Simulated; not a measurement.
# MoSe2 (P6_3/mmc): how G0W0 depends on its starting point, part 2 of 2

One-shot GW is not self-consistent; how far does the start matter for MoSe2 (P6_3/mmc)?

G0W0 on several functionals, plane waves, PAW. Known limits of the many-body steps: not at the basis limit; no spin-orbit coupling; coarse k mesh.

So far. Step 3 (G0W0 on PBE): Against the run with 6×6×2 mesh, 274 empty bands, screening to 100 eV, PAW set soft_1 files on LDA, the gap moves by +0.02 eV, while the start moved by +0.05 eV. Step 4 (G0W0 on HSE06): Against the run with 6×6×2 mesh, 274 empty bands, screening to 100 eV, PAW set soft_1 files on PBE, the gap moves by +0.19 eV, while the start moved by +0.49 eV.

The database entry behind the starting cell has ideal inner coordinates that were not refined, so it need not match the best structure at ambient conditions.

In doubt: masses and optical values from hybrid runs of this build are listed as unsure (steps 4, 5, 6), which bears on the screening that GW takes from such a start.

## 5. G0W0 on PBE0

This step: G0W0 on PBE0, plane waves, PAW; PAW set soft_1.

The input, input.yaml:

```yaml
crystal:
  lattice:
    - [3.288, 0.0, 0.0]
    - [-1.644, 2.8474915276, 0.0]
    - [0.0, 0.0, 12.9]
  atoms:
    - { symbol: Mo, position: [0.3333333333, 0.6666666667, 0.25] }
    - { symbol: Mo, position: [0.6666666667, 0.3333333333, 0.75] }
    - { symbol: Se, position: [0.3333333333, 0.6666666667, 0.6203468504] }
    - { symbol: Se, position: [0.6666666667, 0.3333333333, 0.1203468504] }
    - { symbol: Se, position: [0.3333333333, 0.6666666667, 0.8796531496] }
    - { symbol: Se, position: [0.6666666667, 0.3333333333, 0.3796531496] }
kpoints:
  mp_grid: { grid: [6, 6, 2] }
hamiltonian:
  xc: pbe0
  pseudopotentials: { kind: paw, paw: { folder: soft_1 } }
scf:
  occupations: { method: fixed }
gw:
  n_empty_bands: 274
  ecut_chi: 100
  qp_bands: [v2, c2]
  qp_kpoints: band_edges
  screening: { model: contour_deformation }
```

On the command line:

```sh
$ dft run input.yaml --threads 2 --pin off --max-ram 73728MiB --backend cuda --events-out ev --progress --plain --runs-dir out --devices 1 --max-vram 13GiB
```

Numbers of over 12 decimals in the logs are rounded to 6 here.

The program printed:

```text
GPUs: using 1 of 1 available (devices: 1).
[...]
GPU FFT provider: cuFFT
GPU libraries: cuBLAS 13.8.2, cuFFT 12.4.0, cuSOLVER 12.3.4
Crystal: 6 atoms, lattice volume = 120.777 Å³
Basis set: ecut = 420 eV, 2395 PW (Γ)
Bands: 56, of which v1, the nominal top of the filled ones, is band 46 counted from 1 (45 counted from 0)
Symmetry: 24 space group operations
[...]
k-points: 14 of 72
[...]
1    47     15.2776   -13.5977    -3.8705   -17.3744  0.7839    15.1839    15.1837  root
     1    48     15.2776   -13.5977    -3.8705   -17.3744  0.7839    15.1839    15.1837  root
[...]
13    45     11.0325   -18.7136     0.4307   -18.8134  0.7794    11.5612    11.5630  root
    13    46     11.0325   -18.7136     0.4307   -18.8134  0.7794    11.5612    11.5630  root
    13    47     13.7199   -15.7682    -3.6533   -19.4882  0.7727    13.7866    13.7865  root
    13    48     13.7199   -15.7682    -3.6533   -19.4882  0.7727    13.7866    13.7865  root
[key lines of the parts left out:]
Free energy (F): -31801.291739 eV
Fermi energy:    11.424324 eV
```

It took 65 s on 1 × NVIDIA H100 80GB HBM3 (shared by 6 runs) with 2 threads of AMD EPYC 7R13 (Zen 3), shared host; peak memory 2.1 GiB.

This step gave:

```yaml
bands_summed: 320
rpa_eps_infinity_on_this_mesh_eigenvalues: 5.772, 11.06, 11.06
plane_waves_in_the_screening_matrix: 291
g0w0_gap_on_the_mesh: 1.399 eV
k_of_the_valence_top: 0, 0, 0
k_of_the_conduction_bottom: 0.1667, 0.1667, 0
starting_gap_on_the_mesh: 1.993 eV
least_direct_g0w0_gap_on_the_computed_points: 2.078 eV
```

Against the run with 6×6×2 mesh, 274 empty bands, screening to 100 eV, PAW set soft_1 files on HSE06, the gap moves by +0.12 eV, while the start moved by +0.66 eV.

## 6. G0W0 on Hartree-Fock

This step: G0W0 on Hartree-Fock, plane waves, PAW; PAW set soft_1.

Edit input.yaml of step 5 so:

```diff
@@ -15,3 +15,3 @@
 hamiltonian:
-  xc: pbe0
+  xc: hf
   pseudopotentials: { kind: paw, paw: { folder: soft_1 } }
```

The program printed:

```text
GPUs: using 1 of 1 available (devices: 1).
[...]
GPU FFT provider: cuFFT
GPU libraries: cuBLAS 13.8.2, cuFFT 12.4.0, cuSOLVER 12.3.4
Crystal: 6 atoms, lattice volume = 120.777 Å³
Basis set: ecut = 420 eV, 2395 PW (Γ)
Bands: 56, of which v1, the nominal top of the filled ones, is band 46 counted from 1 (45 counted from 0)
Symmetry: 24 space group operations
[...]
k-points: 14 of 72
[...]
1    47     19.0178   -13.0311    -3.3002   -13.0583  0.8542    15.7863    15.7448  root
     1    48     19.0178   -13.0311    -3.3002   -13.0583  0.8542    15.7863    15.7448  root
[...]
13    45     10.6261   -18.0846     0.4136   -18.0179  0.8555    10.9727    10.9731  root
    13    46     10.6261   -18.0846     0.4136   -18.0179  0.8555    10.9727    10.9731  root
    13    47     16.2377   -15.6291    -2.6976   -15.6955  0.8496    13.6263    13.6065  root
    13    48     16.2377   -15.6291    -2.6976   -15.6955  0.8496    13.6263    13.6065  root
[key lines of the parts left out:]
Free energy (F): -31526.963573 eV
Fermi energy:    10.776695 eV
```

Elapsed: 97 s, on 1 × NVIDIA H100 80GB HBM3 (shared by 6 runs) with 2 threads; peak memory 2.1 GiB; 2.1 min of CPU time.

Numbers from this step:

- bands summed: 320
- RPA ε∞ on this mesh (eigenvalues): 3.522, 5.731, 5.731
- plane waves in the screening matrix: 291
- G0W0 gap on the mesh: 2.242 eV
- k of the valence top: 0, 0, 0
- k of the conduction bottom: 0.3333, 0.3333, 0
- starting gap on the mesh: 5.456 eV
- least direct G0W0 gap on the computed points: 2.499 eV

Against the run with 6×6×2 mesh, 274 empty bands, screening to 100 eV, PAW set soft_1 files on PBE0, the gap moves by +0.84 eV, while the start moved by +3.46 eV.

## 7. The starts together

All on the 6×6×2 mesh with 274 empty bands and screening to 100 eV. Times are wall times on 1 × NVIDIA H100 80GB HBM3 (shared by 6 runs) with 2 threads of AMD EPYC 7R13 (Zen 3), shared host, good to a factor of about two.

```csv
start,starting gap (eV),shift (eV),G0W0 gap (eV),RPA ε∞ (harmonic mean),"Z (valence, conduction)",time
LDA,0.79,+0.27,1.06,12.55,"0.74, 0.75",31 s
PBE,0.84,+0.24,1.08,12.16,"0.74, 0.75",24 s
HSE06,1.34,−0.06,1.27,9.65,"0.76, 0.77",61 s
PBE0,1.99,−0.59,1.40,8.47,"0.78, 0.79",65 s
Hartree-Fock,5.46,−3.21,2.24,4.74,"0.85, 0.85",97 s
```

How the two edges are built up, in eV (the quasiparticle level is the starting level plus Σx plus Σc less Vxc):

```csv
run,edge,start,Σx,Σc,Vxc,Z,QP
LDA,valence top,11.82,-19.59,0.50,-19.39,0.74,12.11
LDA,conduction bottom,12.61,-13.45,-3.67,-17.68,0.75,13.17
PBE,valence top,12.12,-19.63,0.58,-19.15,0.74,12.22
PBE,conduction bottom,12.96,-13.49,-3.61,-17.44,0.75,13.30
HSE06,valence top,11.76,-19.61,0.63,-19.23,0.76,12.01
HSE06,conduction bottom,13.09,-13.22,-3.56,-16.97,0.77,13.28
PBE0,valence top,11.42,-19.62,0.61,-19.54,0.78,11.95
PBE0,conduction bottom,13.42,-13.18,-3.49,-16.61,0.79,13.35
```

For a hybrid start, Vxc holds its share of exact exchange.

## 8. Summary of results

| Quantity | Value |
| --- | --- |
| G0W0@LDA | 1.06 eV (start 0.79 eV) |
| G0W0@PBE | 1.08 eV (start 0.84 eV) |
| G0W0@HSE06 | 1.27 eV (start 1.34 eV) |
| G0W0@PBE0 | 1.40 eV (start 1.99 eV) |
| G0W0@Hartree-Fock | 2.24 eV (start 5.46 eV) |
| known limits | not at the basis limit; no spin-orbit coupling; coarse k mesh |

The starting gaps span 4.67 eV and the G0W0 gaps 1.18 eV. Between LDA and Hartree-Fock, 1.18 eV of the 4.67 eV survives, 25 %. Hartree-Fock screens less than LDA (ε∞ 4.74 against 12.55). Of the 1.18 eV by which its G0W0 gap is higher, the correlation part gives +0.48 eV, and exchange with the one-particle terms, which follow the orbitals, +0.70 eV. On HSE06, PBE0 and Hartree-Fock the correction is negative: that start lies above its own G0W0 value. The smallest correction, −0.06 eV, is on HSE06, the start nearest to reproducing itself. Bands and cutoff are finite, so the gap is not at the basis limit. The miss can reach some tenths of an eV and take either sign; the mesh is an error of its own. The 6×6×2 mesh is coarse for this cell (its supercell is 20 Å along the shortest edge). The RPA ε∞ on it, from the LDA start, is 8.36 and 16.75; such meshes misread the long-range screening, most where the gap is narrow. The program warns that the mesh is coarse for exact exchange, which bears on the hybrid start's gap. The many-body steps are scalar-relativistic: spin-orbit coupling is not in them.

[Paths, hosts, dates, memory and timing lines, banners, echoed tables and standing remarks are left out of the program output.]

[Logs are printed without paths, hosts, clocks, repeated set-up lines and the standing remarks that a program may print on its own settings, such as how far it seeks lower states.]

[Runs of the session that timed out or met a known fault of the program may be left out.]

[Cells called generated may have been cut or substituted from an entry of the Crystallography Open Database or the Materials Project.]

[Hosts, paths, dates, database ids (printed as entryN), source tags and the programs' standing remarks are cut or masked in the printed files.]
